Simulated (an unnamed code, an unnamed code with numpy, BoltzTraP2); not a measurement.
# KLuS2: gap and masses at several levels of theory

Which level of theory is worth its cost for the band edges of KLuS2?

Main program and level: unnamed code; DFT PBEsol, scalar-relativistic, plane waves, PAW, in the first sound run; inputs show where later runs differ.

This is a report of a sequence of runs, with most program output left out.

## (1) Set-up

It takes space group R-3m (No. 166, trigonal). Conventional cell: a = 3.949 Å, b = 3.949 Å, c = 21.871 Å, α = 90.00°, β = 90.00°, γ = 120.00°. Nearest to K lie 6 S at 3.15 Å. Nearest to Lu lie 6 S at 2.71 Å. Nearest to S lie 3 Lu at 2.71 Å and 3 K at 3.15 Å. Farther neighbours and most contacts between anions are not listed.

## (2) The cell as tabulated

The cell keeps its given size, so that the results do not carry the functional's error in volume. The ions relax in it.

Input file input.yaml:

```yaml
crystal:
  lattice:
    - [1.9745, 1.139978, 7.290333]
    - [-1.9745, 1.139978, 7.290333]
    - [0.0, -2.279956, 7.290333]
  atoms:
    - { symbol: K, position: [1.0, 0.0, 0.0] }
    - { symbol: Lu, position: [0.5, 0.5, 0.5] }
    - { symbol: S, position: [0.23369, 0.23369, 0.23369] }
    - { symbol: S, position: [0.76631, 0.76631, 0.76631] }
kpoints:
  mp_grid: { grid: [9, 9, 9] }
hamiltonian:
  xc: pbesol
scf:
  occupations: { method: gaussian, width: 0.02 }
output:
  forces: true
  stress: true
  eigenvalues: true
  populations: true
  write_density: true
  write_potential: true
  elf: true
  volumetric_format: npy
relax:
  adjacent_minimum: "off"
  f_tol: 0.001
  max_steps: 60
```

The run is started by

```
$ dft run input.yaml --threads 2 --pin off --max-ram 5120MiB --backend cpu --events-out ev --progress --plain --runs-dir out
```

Wall time 21 s (2 threads of Intel Xeon Platinum 8488C (Sapphire Rapids), shared host); peak memory 0.56 GiB; 41 s of CPU time.

Step by step:

```csv
step,energy less that of the first step (eV),largest force component (eV/Å)
1,0.0000,0.2000
2,0.0007,0.2150
3,-0.0046,0.0001
4,-0.0046,0.0001
```

Relaxation step 2 was tried and not accepted.

Forces are held to the 12 operations that the run works with; a distortion that breaks them can't arise in this run.

The atoms that moved most (Å):

```csv
atom,dx,dy,dz,length
S4,0.000,0.000,0.023,0.023
S3,0.000,0.000,-0.023,0.023
```

The relaxed structure:

```xyz
4
Lattice="1.9745 1.1400 7.2903 -1.9745 1.1400 7.2903 0.0000 -2.2800 7.2903" Properties=species:S:1:pos:R:3 pbc="T T T"
K     1.9745    1.1400    7.2903
Lu    0.0000    0.0000   10.9355
S     0.0000    0.0000    5.0882
S     0.0000    0.0000   16.7828
```

Numbers from this step:

- free energy: -17904.8371 eV
- pressure: -1.295 GPa
- energy per atom: -4476.2093 eV
- volume per atom: 24.61 Å³
- VBM k: 0, 0, 0
- CBM k: 0.1111, -0.4444, -0.4444
- gap on the ground-state mesh: 2.223 eV
- direct gap on the ground-state mesh: 3.069 eV

The relaxation ends 1.1 meV an atom lower, with a largest force component of 1.3e-4 eV/Å.

## (3) Effective masses

The curvature is taken from levels at small steps around each extremum, in 13 directions and at two step lengths.

Input file input.yaml:

```yaml
crystal:
  lattice:
    - [1.9744999078, 1.1399780533, 7.290333]
    - [-1.9744999078, 1.1399780533, 7.290333]
    - [0.0, -2.2799561065, 7.290333]
  atoms:
    - { symbol: K, position: [1.0, 0.0, 0.0] }
    - { symbol: Lu, position: [0.5, 0.5, 0.5] }
    - { symbol: S, position: [0.23264479, 0.23264479, 0.23264479] }
    - { symbol: S, position: [0.76735521, 0.76735521, 0.76735521] }
kpoints:
  mp_grid: { grid: [9, 9, 9] }
hamiltonian:
  xc: pbesol
scf:
  occupations: { method: gaussian, width: 0.01 }
  n_extra_bands: 10
output:
  eigenvalues: true
  eigenstates:
    kpoints:
      - [0.0, -0.5, -0.5]
      - [0.002514011, -0.502514011, -0.5]
      - [0.001451465, -0.498548535, -0.50290293]
      - [0.00928234, -0.49071766, -0.49071766]
      - [0.002804015, -0.500751334, -0.502052682]
      - [0.000751334, -0.502804015, -0.497947318]
      - [0.00834128, -0.495214069, -0.493436394]
      - [-0.004785931, -0.50834128, -0.506563606]
      [... 98 more points cut here ...]
checkpoint:
  read: start.run
  write: ck
  compress: false
  write_wavefunctions: false
  write_every: 100000
```

It took 7.6 s on 2 threads; peak memory 0.55 GiB; 15 s of CPU time.

Numbers from this step:

| Item | Value |
| --- | --- |
| free energy | -17904.8372 eV |
| gap | 2.194 eV |
| least direct gap at the extrema | 3.062 eV |

Principal masses from central differences at 0.008 and 0.03 1/Å; none where several bands meet, where no mass tensor could be fitted or where the gap at the point is too small for a parabola. Band extrema:

```csv
band,point,k1,k2,k3,valleys in the zone,degeneracy,E - E_VBM (eV),direct gap there (eV),m1 (m_e),m2 (m_e),m3 (m_e),DOS mass of one valley (m_e),conductivity mass (m_e),non-parabolicity (1/eV)
conduction,F,0,-0.5,-0.5,3,1,2.194,3.062,0.288,0.527,1.93,0.664,0.51,-
valence,Γ,0,0,0,1,2,0,3.437,-,-,-,-,-,-
```

The refined gap is 2.194 eV, 29 meV under the value on the ground-state mesh, which misses an extremum. Spin–orbit coupling is left out, and with these heavy atoms it can move the edges and change the masses.

## (4) Self-consistent run, r2SCAN

The same cell under r2SCAN, with the cutoff that its files recommend.

This step: DFT r2SCAN, scalar-relativistic, plane waves, PAW (unnamed code).

input.yaml, the sections that differ from step 3:

```yaml
hamiltonian:
  xc: r2scan
scf:
  occupations: { method: gaussian, width: 0.01 }
output:
  forces: true
  stress: true
  eigenvalues: true
  populations: true
# crystal, kpoints: as in step 3
# checkpoint: removed
```

Run time: 11 s. Hardware: 2 threads; peak memory 0.81 GiB; 21 s of CPU time.

Numbers from this step:

* free energy: -18106.3831 eV
* pressure: 0.3662 GPa
* energy per atom: -4526.5958 eV
* gap on the ground-state mesh: 2.740 eV
* direct gap on the ground-state mesh: 3.589 eV

At this level the gap is 2.74 eV on the k-mesh of the self-consistent run, which can miss the band edges.

## (5) Effective masses, r2SCAN

The geometry of step 3 again, with the functional and the cutoff changed.

input.yaml, the sections that differ from step 4:

```yaml
scf:
  occupations: { method: gaussian, width: 0.01 }
  n_extra_bands: 10
output:
  eigenvalues: true
  eigenstates:
    kpoints:
      - [0.0, -0.5, -0.5]
      - [0.002514011, -0.502514011, -0.5]
      - [0.001451465, -0.498548535, -0.50290293]
      - [0.00928234, -0.49071766, -0.49071766]
      - [0.002804015, -0.500751334, -0.502052682]
      - [0.000751334, -0.502804015, -0.497947318]
      - [0.00834128, -0.495214069, -0.493436394]
      - [-0.004785931, -0.50834128, -0.506563606]
      [... 98 more points cut here ...]
checkpoint:
  read: start.run
  write: ck
  compress: false
  write_wavefunctions: false
  write_every: 100000
# crystal, kpoints, hamiltonian: as in step 4
```

Total energies of two functionals don't compare. The cutoff isn't typed and follows the default for these files.

Run time: 13 s. Hardware: 2 threads; peak memory 0.77 GiB; 25 s of CPU time.

This step gave:

| Item | Value |
| --- | --- |
| gap | 2.709 eV |
| least direct gap at the extrema | 3.595 eV |

Principal masses from central differences at 0.008 and 0.03 1/Å; none where several bands meet, where no mass tensor could be fitted or where the gap at the point is too small for a parabola. Band extrema:

```csv
band,point,k1,k2,k3,valleys in the zone,degeneracy,E - E_VBM (eV),direct gap there (eV),m1 (m_e),m2 (m_e),m3 (m_e),DOS mass of one valley (m_e),conductivity mass (m_e),non-parabolicity (1/eV)
conduction,F,0,-0.5,-0.5,3,1,2.709,3.595,0.302,0.52,1.8,0.657,0.518,-
valence,Γ,0,0,0,1,2,0,4.115,-,-,-,-,-,-
```

The gap goes from 2.19 eV at the first level to 2.71 eV.

## (6) Self-consistent run, LDA

This step: DFT LDA, scalar-relativistic, plane waves, PAW (unnamed code).

input.yaml, the sections that differ from step 5:

```yaml
hamiltonian:
  xc: lda
scf:
  occupations: { method: gaussian, width: 0.01 }
output:
  forces: true
  stress: true
  eigenvalues: true
  populations: true
# crystal, kpoints: as in step 5
# checkpoint: removed
```

The job ended after 5.7 s (2 threads; peak memory 0.56 GiB).

Numbers from this step:

```yaml
free_energy: -17735.9508 eV
pressure: -3.459 GPa
energy_per_atom: -4433.9877 eV
gap_on_the_ground_state_mesh: 2.124 eV
direct_gap_on_the_ground_state_mesh: 2.971 eV
```

Against step 4 (now LDA and cutoff 420 eV), the gap on the ground-state mesh goes from 2.74 to 2.12 eV and the direct gap on the ground-state mesh goes from 3.59 eV to 2.97 eV.

## (7) Effective masses, LDA

The geometry of step 5 again, with the functional and the cutoff changed.

input.yaml, the sections that differ from step 6:

```yaml
scf:
  occupations: { method: gaussian, width: 0.01 }
  n_extra_bands: 10
output:
  eigenvalues: true
  eigenstates:
    kpoints:
      - [0.0, -0.5, -0.5]
      - [0.002514011, -0.502514011, -0.5]
      - [0.001451465, -0.498548535, -0.50290293]
      - [0.00928234, -0.49071766, -0.49071766]
      - [0.002804015, -0.500751334, -0.502052682]
      - [0.000751334, -0.502804015, -0.497947318]
      - [0.00834128, -0.495214069, -0.493436394]
      - [-0.004785931, -0.50834128, -0.506563606]
      [... 98 more points cut here ...]
checkpoint:
  read: start.run
  write: ck
  compress: false
  write_wavefunctions: false
  write_every: 100000
# crystal, kpoints, hamiltonian: as in step 6
```

Run time: 7.6 s. Hardware: 2 threads; peak memory 0.54 GiB.

This step gave:

```
gap                             : 2.096 eV
least direct gap at the extrema : 2.961 eV
```

Principal masses from central differences at 0.008 and 0.03 1/Å; none where several bands meet, where no mass tensor could be fitted or where the gap at the point is too small for a parabola. Band extrema:

```csv
band,point,k1,k2,k3,valleys in the zone,degeneracy,E - E_VBM (eV),direct gap there (eV),m1 (m_e),m2 (m_e),m3 (m_e),DOS mass of one valley (m_e),conductivity mass (m_e),non-parabolicity (1/eV)
conduction,F,0,-0.5,-0.5,3,1,2.096,2.961,0.287,0.512,1.95,0.659,0.504,-
valence,Γ,0,0,0,1,2,0,3.253,-,-,-,-,-,-
```

The gap goes from 2.19 eV at the first level to 2.10 eV.

## (8) The levels side by side

This step: a comparison of the levels above (unnamed code with numpy post-processing).

Conductivity masses. Electrons: from the curvature at the edge. Holes: thermal values at 300 K, over all valleys and branches. CPU times add up the ground-state, band and mass runs of each level on shared hosts; where the first level's ground state is a relaxation, they do not compare like with like.

```csv
level,gap (eV),VBM,CBM,electron conductivity mass (mₑ),hole conductivity mass (mₑ),CPU (s)
"PBEsol, PAW",2.194,Γ,F,0.51,0.77,107
"r2SCAN, PAW",2.709,Γ,F,0.518,0.815,127
"LDA, PAW",2.096,Γ,F,0.504,0.753,74
```

## (9) What came out

```json
{"PBEsol, PAW": "gap 2.19 eV, Γ to F, electron conductivity mass 0.51 mₑ", "r2SCAN, PAW": "gap 2.71 eV, Γ to F, electron conductivity mass 0.518 mₑ", "LDA, PAW": "gap 2.10 eV, Γ to F, electron conductivity mass 0.504 mₑ"}
```

The electron mass moves less than the gap (0.50 to 0.52 mₑ), so the choice among these levels matters little for it. At the common cell the levels leave pressures from -3.5 to 0.4 GPa; each relaxed on its own would give another gap. Every level here is semilocal, and such functionals tend to give gaps that are too small, so their spread is no measure of the error. All levels share one cell, so the differences come from the level of theory, with the cutoffs and files that go with it.

[Launcher and loader lines and one remark on files are left out of these logs.]

[Logs are printed without paths, hosts, clocks, repeated set-up lines and the standing remarks that a program may print on its own settings, such as how far it seeks lower states.]

[Hosts, paths, dates, database ids (printed as entryN), source tags and the programs' standing remarks are cut or masked in the printed files.]
